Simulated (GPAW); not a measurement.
# Cost against accuracy in the optics of AlN, part 2 of 2

How far do the settings move the optical read-outs of AlN? The cell comes from an older database entry, whose edges can differ from later determinations, mostly by under a per cent.

GPAW 26.7.0; DFT, LDA, plane-wave PAW (GPAW data sets), scalar-relativistic, RPA, optical limit.

So far, electronic dielectric constant ε∞, mean over x, y and z (by symmetry where fewer were run): step 3 (dielectric function, RPA) 4.43.

The database entry behind the starting cell differs from later determinations by our own check (inner coordinate u about 0.002 short), so it need not match the best structure at ambient conditions.

### 7. Scissors of 1.6 eV

File df.py:

```python
from gpaw.response.df import DielectricFunction

df = DielectricFunction('full.gpw', frequencies={'type': 'nonlinear', 'domega0': 0.03, 'omega2': 8},
                        ecut=50,
                        eta=0.15,
                        nbands=41,
                        eshift=1.6,
                        txt='df.txt')
for direction in ['x', 'z']:
    df.get_dielectric_function(xc='RPA', direction=direction, filename=f'df_{direction}.csv')
```

Launch:

```
OMP_NUM_THREADS=1 python df.py
```

Numbers of over 12 decimals in the logs are rounded to 6 here.

What it wrote:

```text
Using integrator: PointIntegrator
NonLinearFrequencyDescriptor(from 0.000 to 61.537 eV, 491 points)
Nonperiodic BCs:  [False False False]
Using integrator: PointIntegrator
NonLinearFrequencyDescriptor(from 0.000 to 61.537 eV, 491 points)
Nonperiodic BCs:  [False False False]

Calculating chi0 body with:
    Ground state adapter containing:
    Number of spins: 1
    Number of kpoints: 864
    Number of irreducible kpoints: 100
    Number of completely occupied states: 8
    Number of partially occupied states: 8

    Linear response parametrization:
    q_c: [0.0, 0.0, 0.0]
[...]
Calculating chi0 optical extensions with:
    Ground state adapter containing:
    Number of spins: 1
    Number of kpoints: 864
    Number of irreducible kpoints: 100
    Number of completely occupied states: 8
    Number of partially occupied states: 8

    Linear response parametrization:
    Number of frequency points: 491
    Planewave cutoff: 50.0
    Number of bands: 41
    Number of planewaves: 35
    Broadening (eta): 0.15
Integrating chi0 head and wings.

Symmetries of q_c:
    Direct symmetries (Uq -> q): 6
    Indirect symmetries (TUq -> q): 6
In total 12 allowed symmetries.

100 groups of equivalent kpoints. 88.425926% reduction.

Integral kind: spectral function wings
```

Elapsed: 16 s, on 1 thread of Arm Neoverse V1, shared host; peak memory 0.23 GiB.

Read-outs, printed or worked out from the files:

```
electronic dielectric constant ε∞, mean over x, y and z (by symmetry where fewer were run) : 3.911
main peak of Im epsilon, first axis                                                        : 9.403 eV
```

The runs together, line E ∥ x. Im ε, E ∥ x against photon energy; read off at these points:

| photon energy (eV) | base run | scissors of 1.6 eV |
| --- | --- | --- |
| 0.00 | 0 | 0 |
| 0.50 | 0.00722 | 0.00406 |
| 1.00 | 0.0149 | 0.00826 |
| 1.50 | 0.0235 | 0.0128 |
| 2.00 | 0.0338 | 0.0178 |
| 2.50 | 0.0471 | 0.0236 |
| 3.00 | 0.0656 | 0.0306 |
| 3.50 | 0.0957 | 0.0394 |
| 4.00 | 0.168 | 0.0510 |
| 4.50 | 0.417 | 0.0674 |
| 5.00 | 0.928 | 0.0936 |
| 5.50 | 1.24 | 0.150 |
| 6.00 | 3.08 | 0.419 |
| 6.50 | 4.68 | 0.965 |
| 7.00 | 6.29 | 1.28 |
| 7.50 | 7.68 | 2.72 |
| 7.79 | 8.50 | 3.08 |
| 8.00 | 7.14 | 4.03 |
| 8.50 | 6.87 | 6.02 |
| 9.00 | 4.45 | 7.08 |
| 9.42 | 4.06 | 8.50 |
| 9.50 | 3.96 | 8.15 |
| 10.00 | 3.76 | 6.79 |
| 10.50 | 3.83 | 4.99 |
| 10.74 | 4.46 | 4.06 |
| 11.00 | 3.57 | 4.10 |
| 11.50 | 3.86 | 3.82 |
| 12.00 | 4.02 | 3.67 |
| 12.34 | 4.63 | 4.47 |
| 12.50 | 4.45 | 3.91 |
| 13.00 | 4.31 | 3.88 |
| 13.50 | 3.51 | 4.00 |

ε∞ goes from 4.43 to 3.91 and the main peak goes from 7.80 to 9.40 eV, at about the same cost with the bands' step included (this step alone took 16 s, against 15 s).

### 8. Scissors of 2 eV

Edit df.py of step 7 so:

```diff
@@ -6,3 +6,3 @@
                         nbands=41,
-                        eshift=1.6,
+                        eshift=2.0,
                         txt='df.txt')
```

Launch:

```
OMP_NUM_THREADS=1 python df.py
```

What it wrote:

```text
Using integrator: PointIntegrator
NonLinearFrequencyDescriptor(from 0.000 to 61.537 eV, 491 points)
Nonperiodic BCs:  [False False False]
Using integrator: PointIntegrator
NonLinearFrequencyDescriptor(from 0.000 to 61.537 eV, 491 points)
Nonperiodic BCs:  [False False False]

Calculating chi0 body with:
    Ground state adapter containing:
    Number of spins: 1
    Number of kpoints: 864
    Number of irreducible kpoints: 100
    Number of completely occupied states: 8
    Number of partially occupied states: 8

    Linear response parametrization:
    q_c: [0.0, 0.0, 0.0]
[...]
Calculating chi0 optical extensions with:
    Ground state adapter containing:
    Number of spins: 1
    Number of kpoints: 864
    Number of irreducible kpoints: 100
    Number of completely occupied states: 8
    Number of partially occupied states: 8

    Linear response parametrization:
    Number of frequency points: 491
    Planewave cutoff: 50.0
    Number of bands: 41
    Number of planewaves: 35
    Broadening (eta): 0.15
Integrating chi0 head and wings.

Symmetries of q_c:
    Direct symmetries (Uq -> q): 6
    Indirect symmetries (TUq -> q): 6
In total 12 allowed symmetries.

100 groups of equivalent kpoints. 88.425926% reduction.

Integral kind: spectral function wings
```

Wall time 16 s (1 thread); peak memory 0.23 GiB.

Read-outs, printed or worked out from the files:

```
electronic dielectric constant ε∞, mean over x, y and z (by symmetry where fewer were run) : 3.808
main peak of Im epsilon, first axis                                                        : 9.802 eV
```

The runs together, line E ∥ x. Table of Im ε, E ∥ x by photon energy; read off at these points:

| photon energy (eV) | base run | scissors of 2 eV |
| --- | --- | --- |
| 0.00 | 0 | 0 |
| 0.50 | 0.00722 | 0.00358 |
| 1.00 | 0.0149 | 0.00728 |
| 1.50 | 0.0235 | 0.0112 |
| 2.00 | 0.0338 | 0.0156 |
| 2.50 | 0.0471 | 0.0205 |
| 3.00 | 0.0656 | 0.0264 |
| 3.50 | 0.0957 | 0.0335 |
| 4.00 | 0.168 | 0.0426 |
| 4.50 | 0.417 | 0.0548 |
| 5.00 | 0.928 | 0.0726 |
| 5.50 | 1.24 | 0.102 |
| 6.00 | 3.08 | 0.174 |
| 6.50 | 4.68 | 0.423 |
| 7.00 | 6.29 | 0.937 |
| 7.50 | 7.68 | 1.25 |
| 7.79 | 8.50 | 2.05 |
| 8.00 | 7.14 | 3.07 |
| 8.50 | 6.87 | 4.71 |
| 9.00 | 4.45 | 6.30 |
| 9.50 | 3.96 | 7.70 |
| 9.82 | 3.91 | 8.51 |
| 10.00 | 3.76 | 7.17 |
| 10.50 | 3.83 | 6.86 |
| 10.74 | 4.46 | 5.37 |
| 11.00 | 3.57 | 4.47 |
| 11.50 | 3.86 | 3.98 |
| 12.00 | 4.02 | 3.76 |
| 12.34 | 4.63 | 3.66 |
| 12.50 | 4.45 | 3.83 |
| 13.00 | 4.31 | 3.58 |
| 13.50 | 3.51 | 3.89 |

ε∞ goes from 4.43 to 3.81 and the main peak goes from 7.80 to 9.80 eV, at about the same cost with the bands' step included (this step alone took 16 s, against 15 s).

### 9. Runs side by side

Times include the step that made the bands; memory is that of the last step alone.

Times are for 1 thread of Arm Neoverse V1, shared host. The series side by side:

| no. | run | electronic dielectric constant ε∞, mean over x, y and z (by symmetry where fewer were run) | main peak of Im epsilon, first axis (eV) | time | memory (GiB) |
| --- | --- | --- | --- | --- | --- |
| 1 | dielectric function, RPA | 4.426 | 7.800 | 2.6 min | 0.23 |
| 2 | scissors of 0.4 eV | 4.279 | 8.206 | 2.6 min | 0.23 |
| 3 | scissors of 0.8 eV | 4.146 | 8.601 | 2.6 min | 0.23 |
| 4 | scissors of 1.2 eV | 4.023 | 9.003 | 2.6 min | 0.23 |
| 5 | scissors of 1.6 eV | 3.911 | 9.403 | 2.6 min | 0.23 |
| 6 | scissors of 2 eV | 3.808 | 9.802 | 2.6 min | 0.23 |

### 10. Results

```
electronic dielectric constant ε∞, mean over x, y and z (by symmetry where fewer were run) (RPA) : 4.43
main peak of Im epsilon, first axis                                                              : 7.80 eV
```

**Reading.** ε∞ moves most in “scissors of 2 eV” (-14 %), “scissors of 1.6 eV” (-12 %) and “scissors of 1.2 eV” (-9 %). On the mesh the gap is 4.18 eV and the least direct gap 4.18 eV. Across the runs of step 9 the electronic dielectric constant ε∞, mean over x, y and z (by symmetry where fewer were run) runs from 3.81 (scissors of 2 eV) to 4.43 (dielectric function, RPA). Excitons and phonon-assisted transitions are missing; LDA gaps are as a rule too small, which pulls the onset down and ε∞ up. The sum runs over mesh points, so small or evenly spaced maxima can still be ripples of the mesh.

[Machine, clock and banner lines and Python warnings are left out of the logs.]

[Logs are printed without paths, hosts, clocks, repeated set-up lines and the standing remarks that a program may print on its own settings, such as how far it seeks lower states.]

[Hosts, paths, dates, database ids (printed as entryN), source tags and the programs' standing remarks are cut or masked in the printed files.]
